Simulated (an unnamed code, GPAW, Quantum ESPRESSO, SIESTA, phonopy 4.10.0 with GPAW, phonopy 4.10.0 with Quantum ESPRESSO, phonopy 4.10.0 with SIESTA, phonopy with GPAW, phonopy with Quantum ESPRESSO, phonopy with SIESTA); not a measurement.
## SnO2 (Cassiterite): frozen phonons in the unit cell

Aim: the zone-centre modes of SnO2 (Cassiterite) from the forces on displaced atoms, in more than one program.

Method: DFT LDA, plane waves, GBRV ultrasoft pseudopotentials (first level), in Quantum ESPRESSO 7.5.

### Step 1. The structure

The structure is tetragonal, space group P4_2/mnm (No. 136). The conventional cell has a = 4.738 Å, b = 4.738 Å, c = 3.187 Å, α = 90.00°, β = 90.00°, γ = 90.00°. Sn has 6 O at 2.05 to 2.06 Å nearest. Nearest to O lie 3 Sn at 2.05 to 2.06 Å. Farther neighbours and most contacts between anions are not listed.

### Step 2. A first look

A cheap run with smearing and empty bands tells whether the crystal has a gap, which sets the smearing width and the k meshes later on.

This step: DFT LDA, scalar-relativistic, plane waves, PAW; PAW set soft_1 (unnamed code).

input.yaml reads:

```yaml
crystal:
  lattice:
    - [4.738, 0.0, 0.0]
    - [0.0, 4.738, 0.0]
    - [0.0, 0.0, 3.1865]
  atoms:
    - { symbol: Sn, position: [0.0, 0.0, 0.0] }
    - { symbol: Sn, position: [0.5, 0.5, 0.5] }
    - { symbol: O, position: [0.3071, 0.3071, 0.0] }
    - { symbol: O, position: [0.1929, 0.8071, 0.5] }
    - { symbol: O, position: [0.6929, 0.6929, 0.0] }
    - { symbol: O, position: [0.8071, 0.1929, 0.5] }
kpoints:
  mp_grid: { grid: [4, 4, 6] }
hamiltonian:
  xc: lda
  pseudopotentials: { kind: paw, paw: { folder: soft_1 }, xc_functional: pbe }
scf:
  occupations: { method: gaussian, width: 0.1 }
output:
  forces: true
  stress: true
  eigenvalues: true
```

The run is started by

```bash
$ dft run input.yaml --threads 4 --pin off --max-ram 9216MiB --backend cpu --events-out ev --progress --plain --runs-dir out
```

Planned after this: relaxing the cell, Quantum ESPRESSO LDA; forces on displaced atoms, Quantum ESPRESSO LDA (own cell); from forces to phonons, Quantum ESPRESSO LDA (own cell); the level's own cell, GPAW LDA; forces on displaced atoms, GPAW LDA (own cell); from forces to phonons, GPAW LDA (own cell); side by side: Quantum ESPRESSO LDA GBRV ultrasoft 45 (own cell) and GPAW LDA 650 (own cell); relaxing the cell, SIESTA LDA DZP; forces on displaced atoms, SIESTA LDA DZP (own cell); force constants by phonopy, SIESTA LDA DZP (own cell); the two compared: Quantum ESPRESSO LDA GBRV ultrasoft 45 (own cell) and SIESTA LDA DZP (own cell); the ladder. Settings of the main run: X LDA, P GBRV ultrasoft, cutoff 45 Ry, smearing width 0.002 Ry, 6×6×8 k-mesh, own relaxed cell on, 1×1×1 supercell, displacement 0.02 Å, n displaced cells 3.

Before running: what should come out for the highest and lowest optical mode, Quantum ESPRESSO LDA GBRV ultrasoft 45 (own cell); and highest and lowest optical mode, GPAW LDA 650 (own cell)?

With Quantum ESPRESSO LDA the optical modes of SnO2 (Cassiterite) at the zone centre run from 100 to 756 cm⁻¹, so it is stable at Γ. Without the LO-TO term the highest polar mode is the transverse one. Each in its own relaxed cell, GPAW LDA 650 misses Quantum ESPRESSO LDA GBRV ultrasoft 45 by 0.59 %, and SIESTA LDA DZP, the farthest, misses it by 3.4 % of its highest frequency (root mean square). GPAW LDA 650 (own cell) and SIESTA LDA DZP (own cell) stand 3.8 % apart by the same measure.

| Quantity | Value |
| --- | --- |
| highest and lowest optical mode, Quantum ESPRESSO LDA GBRV ultrasoft 45 (own cell) | 756 and 100 cm⁻¹ |
| highest and lowest optical mode, GPAW LDA 650 (own cell) | 756 and 109 cm⁻¹ |
| highest and lowest optical mode, SIESTA LDA DZP (own cell) | 752 and 48 cm⁻¹ |
| highest optical zone-centre mode (no LO-TO term) (first level) | 755.8 cm⁻¹ |

Where modes are paired by rank, a crossing of modes can hide larger changes than these shares show. No row of the table has an imaginary mode at the zone centre; other wavevectors were not solved. No LO-TO term was added to the displaced-cell results, so polar modes near Γ lack their splitting. These are harmonic frequencies at zero temperature: anharmonic shifts and linewidths and thermal expansion are left out. The unnamed code's run uses PAW files made for PBE under another functional.

Measured cost of this study's runs, whether or not they are used above (LDA, SnO2, 6 atoms), on shared hosts:

| program | run | k-mesh | cutoff | basis | supercell | hardware | wall time |
| --- | --- | --- | --- | --- | --- | --- | --- |
| unnamed code | SCF | 4×4×6 | 420 eV | – | – | 4 threads of Intel Xeon at 2.70GHz | 1.9 s |

[Host names and launcher messages were left out of these logs when they were recorded.]

[Logs are printed without paths, hosts, clocks, repeated set-up lines and the standing remarks that a program may print on its own settings, such as how far it seeks lower states.]

[Hosts, paths, dates, database ids (printed as entryN), source tags and the programs' standing remarks are cut or masked in the printed files.]
